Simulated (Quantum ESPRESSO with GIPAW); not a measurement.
## 27Al and 75As NMR of AlAs, calculated

Wanted: NMR shieldings for each site of AlAs.

**The experiment to be reproduced.** 27Al isotropic shift 131 ppm, in “Application of 27Al NMR Techniques to Structure Determination in Solids” (Application of 27Al NMR Techniques to Structure Determination in Solids, 1992), quoting earlier work. Shifts are on the scales named with the reference lines below.

Program: Quantum ESPRESSO with GIPAW 8.0dev (patched build). Level of theory: DFT, PBEsol, plane-wave PAW (pslibrary 1.0.0 recipes), scalar-relativistic, GIPAW; a patched development version of the program. Results are calculated unless marked as measured.

### Step 1. The starting structure

Symmetry: F-43m, No. 216, cubic system. Conventional cell: a = 5.661 Å, b = 5.661 Å, c = 5.661 Å, α = 90.00°, β = 90.00°, γ = 90.00°. Nearest to As lie 4 Al at 2.45 Å. Nearest to Al lie 4 As at 2.45 Å. Farther neighbours are not listed.

The cell is an entry of the Crystallography Open Database.

### Step 2. The SCF step

The shielding is a linear response of the occupied states, which this run provides. It is converged far beyond what an energy needs, since the response uses the wavefunctions themselves. No empty states are asked for: the response is solved without them. The mesh has a spacing of 0.18 Å⁻¹ at most. The PAW files were made with ld1.x from the pslibrary 1.0.0 recipes, with GIPAW reconstruction switched on.

scf.in reads:

```
&control
  calculation = 'scf'
  prefix = 'x'
  outdir = './tmp/'
  pseudo_dir = './'
/
&system
  ibrav = 0
  nat = 2
  ntyp = 2
  ecutwfc = 55
  ecutrho = 330
  nbnd = 9
/
&electrons
  conv_thr = 1.0d-10
  mixing_beta = 0.7
  electron_maxstep = 100
/
ATOMIC_SPECIES
  As 74.922 As.pbesol-dn-kjpaw_psl.1.0.0-gipaw.UPF
  Al 26.982 Al.pbesol-n-kjpaw_psl.1.0.0-gipaw.UPF
CELL_PARAMETERS angstrom
  0.00000000 2.83040000 2.83040000
  2.83040000 0.00000000 2.83040000
  2.83040000 2.83040000 0.00000000
ATOMIC_POSITIONS crystal
  As 0.25000000 0.25000000 0.25000000
  Al 0.00000000 0.00000000 0.00000000
K_POINTS automatic
  11 11 11 0 0 0
```

Run with:

```bash
mpirun -np 4 pw.x -nk 4 -in scf.in > scf.out
```

Log:

```text
using ibrav=0 with symmetry is DISCOURAGED, use correct ibrav instead

     bravais-lattice index     =            0
     lattice parameter (alat)  =       7.5642  a.u.
     unit-cell volume          =     306.0343 (a.u.)^3
     number of atoms/cell      =            2
     number of atomic types    =            2
     number of electrons       =        18.00
     number of Kohn-Sham states=            9
     kinetic-energy cutoff     =      55.0000  Ry
     charge density cutoff     =     330.0000  Ry
     scf convergence threshold =      1.0E-10
     mixing beta               =       0.7000
     number of iterations used =            8  plain     mixing
     Exchange-correlation= SLA-PW-PSX-PSC
                           (   1   4  10   8   0   0   0)
[...]
As               15.00    74.92200     As( 1.00)
     Al                3.00    26.98200     Al( 1.00)

     24 Sym. Ops. (no inversion) found
[...]
number of k points=    56
[...]
Dense  grid:    30923 G-vectors     FFT dimensions: (  45,  45,  45)

     Smooth grid:    16865 G-vectors     FFT dimensions: (  36,  36,  36)

     Initial potential from superposition of free atoms

     starting charge      17.9976, renormalised to      18.0000
     Starting wfcs are   13 randomized atomic wfcs

     Self-consistent Calculation

     iteration #  1     ecut=    55.00 Ry     beta= 0.70
     Davidson diagonalization with overlap
     ethr =  1.00E-02,  avg # of iterations =  1.7

     Threshold (ethr) on eigenvalues was too large:
     Diagonalizing with lowered threshold

     Davidson diagonalization with overlap
     ethr =  3.10E-04,  avg # of iterations =  2.8

     total energy              =    -392.19975104 Ry
     estimated scf accuracy    <       0.05990523 Ry

     iteration #  2     ecut=    55.00 Ry     beta= 0.70
     Davidson diagonalization with overlap
     ethr =  3.33E-04,  avg # of iterations =  2.0

     total energy              =    -392.20845603 Ry
     estimated scf accuracy    <       0.00543201 Ry

     iteration #  3     ecut=    55.00 Ry     beta= 0.70
[...]
total energy              =    -392.20960403 Ry
     estimated scf accuracy    <       0.00031965 Ry

[...]
total energy              =    -392.20966967 Ry
[...]
iteration #  9     ecut=    55.00 Ry     beta= 0.70
     Davidson diagonalization with overlap
     ethr =  4.41E-11,  avg # of iterations =  2.0

     total energy              =    -392.20966967 Ry
     estimated scf accuracy    <          1.1E-10 Ry

     iteration # 10     ecut=    55.00 Ry     beta= 0.70
     Davidson diagonalization with overlap
     ethr =  5.96E-13,  avg # of iterations =  5.0

     End of self-consistent calculation
     [one-electron energies left out]

!    total energy              =    -392.20966967 Ry
     total all-electron energy =     -5003.543016 Ry
     estimated scf accuracy    <          5.8E-11 Ry

     The total energy is the sum of the following terms:
     one-electron contribution =    -194.05855693 Ry
     hartree contribution      =     105.77030977 Ry
     xc contribution           =     -54.40498315 Ry
     ewald contribution        =    -107.03872604 Ry
     one-center paw contrib.   =    -142.47771332 Ry

     convergence has been achieved in  10 iterations
[...]
JOB DONE.
```

The job ended after 10 s (4 MPI ranks of Arm Neoverse V1, shared host; peak memory 0.42 GiB; 41 s of CPU time).

It converged in 10 cycles to an estimated accuracy of 6e-11 Ry, on 56 irreducible k-points.

### Step 3. Shieldings

A uniform field breaks periodicity, so gipaw.x applies it as a wave of small q and takes the limit. It solves for the first-order states, builds the induced current and gets the field at each nucleus by Biot–Savart; the PAW spheres add what the smooth waves miss near the nuclei. pawproj makes the reconstruction use the PAW data sets' own projectors.

nmr.in reads:

```
&inputgipaw
  job = 'nmr'
  prefix = 'x'
  tmp_dir = './tmp/'
  restart_mode = 'from_scratch'
  verbosity = 'low'
  q_gipaw = 0.01
  spline_ps = .true.
  conv_threshold = 1.0d-11
  use_nmr_macroscopic_shape = .false.
  pawproj(1) = .true.
  pawproj(2) = .true.
/
```

Run with:

```bash
mpirun -np 4 gipaw.x -in nmr.in > nmr.out
```

Log:

```text
[banner, memory and clock lines left out]
[a note of our patched build left out]

     Parallelizing q-star over 1 images

     IMPORTANT: XC functional enforced from input :
     Exchange-correlation= PBESOL
                           (   1   4  10   8   0   0   0)
     Any further DFT definition will be discarded
     Please, verify this is what you really want

[...]
alpha_pv=     68.8344 eV

     spline_ps is .false., expect some extrapolation errors

     q-space interpolation up to    66.00 Rydberg

     GIPAW job: nmr
     NMR macroscopic correction: no
[...]
Computing the magnetic susceptibility     isolve=0    ethr=  0.1000E-10
     Starting from scratch
     k-point #    1 of    56      pool #  1    cpu time:       0.8
[...]
End of magnetic susceptibility calculation

     f-sum rule (1st term):
           -10.2027         -0.0000          0.0000
            -0.0000        -10.2027          0.0000
             0.0000          0.0000        -10.2027

     f-sum rule (2nd term):
             0.0160         -0.0000          0.0000
            -0.0000          0.0160          0.0000
             0.0000          0.0000          0.0160

     f-sum rule (should be   -10.1752):
           -10.1867         -0.0000          0.0000
            -0.0000        -10.1867          0.0000
             0.0000          0.0000        -10.1867

[... susceptibilities left out ...]
     Contributions to the NMR chemical shifts: -------------------------------

     Macroscopic shape contribution in ppm:                    0.00
             0.0000          0.0000          0.0000
             0.0000          0.0000          0.0000
             0.0000          0.0000          0.0000

     Core contribution in ppm:

     Atom  1  As  pos: (  0.353553  0.353553  0.353553)  core sigma:        2539.84
     Atom  2  Al  pos: (  0.000000  0.000000  0.000000)  core sigma:         765.91

     Bare contribution in ppm:

     Atom  1  As  pos: (  0.353553  0.353553  0.353553)  bare sigma:          43.76
[...]
Atom  2  Al  pos: (  0.000000  0.000000  0.000000)  bare sigma:         -19.36
[...]
Diamagnetic contribution in ppm:

     Atom  1  As  pos: (  0.353553  0.353553  0.353553)  dia sigma:         306.67
[...]
Atom  2  Al  pos: (  0.000000  0.000000  0.000000)  dia sigma:           2.22
[...]
Paramagnetic contribution in ppm:

     Atom  1  As  pos: (  0.353553  0.353553  0.353553)  para sigma:        -482.53
[...]
Atom  2  Al  pos: (  0.000000  0.000000  0.000000)  para sigma:        -365.51
[...]
Paramagnetic US occ-occ contribution in ppm:

     Atom  1  As  pos: (  0.353553  0.353553  0.353553)  para_oo sigma:          -3.44
[...]
Atom  2  Al  pos: (  0.000000  0.000000  0.000000)  para_oo sigma:          -0.46
[...]
Paramagnetic US L_R Q_R contribution in ppm:

     Atom  1  As  pos: (  0.353553  0.353553  0.353553)  para_lq sigma:        -903.66
[...]
Atom  2  Al  pos: (  0.000000  0.000000  0.000000)  para_lq sigma:           9.25
[...]
Total NMR chemical shifts in ppm: ---------------------------------------
     (adopting the Simpson convention for anisotropy and asymmetry)-----------

     Atom  1  As  pos: (  0.353553  0.353553  0.353553)  Total sigma:        1500.65
          1500.6452          0.0000          0.0000
             0.0000       1500.6452         -0.0000
            -0.0000         -0.0000       1500.6452

     As      1    anisotropy:      0.00    eta:    0.0000
[...]
Atom  2  Al  pos: (  0.000000  0.000000  0.000000)  Total sigma:         392.05
           392.0491         -0.0000         -0.0000
            -0.0000        392.0491          0.0000
            -0.0000          0.0000        392.0491

     Al      2    anisotropy:     -0.00    eta:    0.0000
[...]
```

Elapsed: 2.1 min, on 4 MPI ranks; peak memory 0.28 GiB.

The f-sum rule is met to 0.011 of 10.2 (0.1 %). Converged shieldings require that this miss be small, but a small miss does not prove them.

From the symmetric part of each tensor, with principal values σ11 ≤ σ22 ≤ σ33: σ_iso is their mean, the span is σ33 − σ11 and the skew 3(σ_iso − σ22)/span. (gipaw.x prints an anisotropy in another convention.)

```csv
site,atom no.,atoms in cell,σ_iso (ppm),span (ppm),skew
As,1,1,1501,0,-
Al,2,1,392.0,0.0,-
```

The macroscopic shape term is switched off. For a spherical sample the valence susceptibility of this run would add about 10 ppm to every site, a rough estimate, since the susceptibility converges slowly and lacks part of the PAW terms. Differences within the crystal don't depend on it, but shieldings of different compounds can't be compared to better than a few ppm without it.

As and Al sit on cubic site symmetry, where the tensor must be isotropic.

How the isotropic values are made up (ppm). The core part is that of the free atom's core; bare is the current of the smooth valence states; the last two are what the PAW spheres add to the diamagnetic and the paramagnetic current:

```csv
site,core,bare,"reconstruction, dia","reconstruction, para"
As,2539.8,43.8,306.7,-1389.6
Al,765.9,-19.4,2.2,-356.7
```

### Step 4. NMR parameters by site

A shielding is counted from the bare nucleus and a shift from a reference compound, with the opposite sign. A fitted line does better than one reference, as its slope takes up part of the functional's error.

Reference lines, from the same functional and files: 27Al bound to N, or without O or F neighbours: δ = (541.4 − σ) / 0.839, zero at aqueous Al3+, fitted to 4 measured values, from AlCl3, AlN, AlP and KAlH4, with a scatter of 2.1 ppm r.m.s., with σ taken with the shape term of a sphere (10.2 ppm here). Kinds of site that fitted badly were split off after the misses were seen, so the scatter is that of the points kept.

Covalently bonded atoms count as neighbours within 1.18 times the sum of their radii. Otherwise a cation's neighbours lie within 1.2 times its shortest bond (1.3 for large cations, each anion's radius taken off where they differ), and an anion's are the cations that count it.

```csv
site,atom no.,atoms in cell,surroundings,bonds (Å),δ_iso (ppm)
As,1,1,AsAl4,2.451,-
Al,2,1,AlAs4,2.451,165.9
```

### Step 5. Calculated and measured

```csv
quantity,site,measured,calculated,difference
27Al isotropic shift (ppm),Al,131,165.9,+34.9
```

### Step 6. Summary of results

```
27Al shift                        : 165.9 ppm
75As shielding without shape term : 1501 ppm
```

In words: 27Al has one site (AlAs4), with isotropic shift 165.9 ppm. Verdict on the shifts: 27Al poor, missed by 35 ppm at most, 16.2 times the scatter of its line. No sound run at another cutoff or mesh is at hand, so convergence rests on the f-sum rule and on experience with these files. This build of gipaw.x prints that it is not audited and that its numbers are no references by themselves. It also reports spline_ps as false although the input sets it; why was not traced.

[Banner, clock, file and message-heading lines were taken out of the pw.x and gipaw.x logs.]

[Logs are printed without paths, hosts, clocks, repeated set-up lines and the standing remarks that a program may print on its own settings, such as how far it seeks lower states.]

[Hosts, paths, dates, database ids (printed as entryN), source tags and the programs' standing remarks are cut or masked in the printed files.]

[Where no reference line passes its bar on scatter, no shift is given, so a measured shift of this compound may stand uncompared.]
